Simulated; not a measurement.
Wanted: a high index with no absorption in the visible (onset over 3.2 eV), as computed with an electronic-structure code, PBE, independent particles, without spin-orbit coupling.

Problem. Which candidate fits best?
A. ZrO2 (Fm-3m)
B. BaZrO3 (Pm-3m)
C. HfSiO4 (I4_1/amd)
D. ZnS (F-43m)
E. SnSe2 (P-3m1)

Solution. A. ZrO2: onset 3.85 eV, n(1550 nm) = 2.44, ε∞ 5.90; BaZrO3: onset 3.49 eV, n(1550 nm) = 2.24, ε∞ 4.99; HfSiO4: onset 5.82 eV, n(1550 nm) = 2.00, ε∞ 3.98/4.24; ZnS: onset 2.13 eV, n(1550 nm) = 2.54, ε∞ 6.31; SnSe2: onset 1.27 eV, n(1550 nm) = 3.53, ε∞ 11.70/11.13. Onset means α over 10⁴ cm⁻¹ along the first axis, or the direct gap if that lies higher, at a semilocal gap, which is as a rule too small; an indirect gap lets a real crystal absorb weakly lower down.

Measured cost of this study's runs, whether or not they are used above (PBE, cutoff 420 eV), on shared hosts:

| run | formula | atoms | k-mesh | dense mesh | hardware | wall time |
| --- | --- | --- | --- | --- | --- | --- |
| SCF and bands | BaZrO3 | 5 | 5×5×5 | – | 4 threads of Arm Neoverse V2 | 1.7 s |
| SCF and optical response | BaZrO3 | 5 | 5×5×5 | 8×8×8 | 4 threads of Arm Neoverse V2 | 14 s |
| SCF and bands | ZrO2 | 3 | 8×8×8 | – | 4 threads of AMD EPYC 9R14 (Zen 4) | 0.49 s |
| SCF and optical response | ZrO2 | 3 | 8×8×8 | 12×12×12 | 4 threads of AMD EPYC 9R14 (Zen 4) | 4.9 s |
| SCF and bands | HfSiO4 | 12 | 5×5×5 | – | 4 threads of Intel Xeon Platinum 8375C at 2.90GHz (Ice Lake) | 4.4 s |
| SCF and optical response | HfSiO4 | 12 | 5×5×5 | 6×6×6 | 4 threads of Intel Xeon Platinum 8375C at 2.90GHz (Ice Lake) | 43 s |
| SCF and bands | ZnS | 2 | 7×7×7 | – | 4 threads of Arm Neoverse V1 | 1.1 s |
| SCF and optical response | ZnS | 2 | 7×7×7 | 12×12×12 | 4 threads of Arm Neoverse V1 | 9 s |
| SCF and bands | SnSe2 | 3 | 7×7×4 | – | 4 threads of Arm Neoverse V2 | 1.7 s |
| SCF and optical response | SnSe2 | 3 | 7×7×4 | 9×9×5 | 4 threads of Arm Neoverse V2 | 81 s |
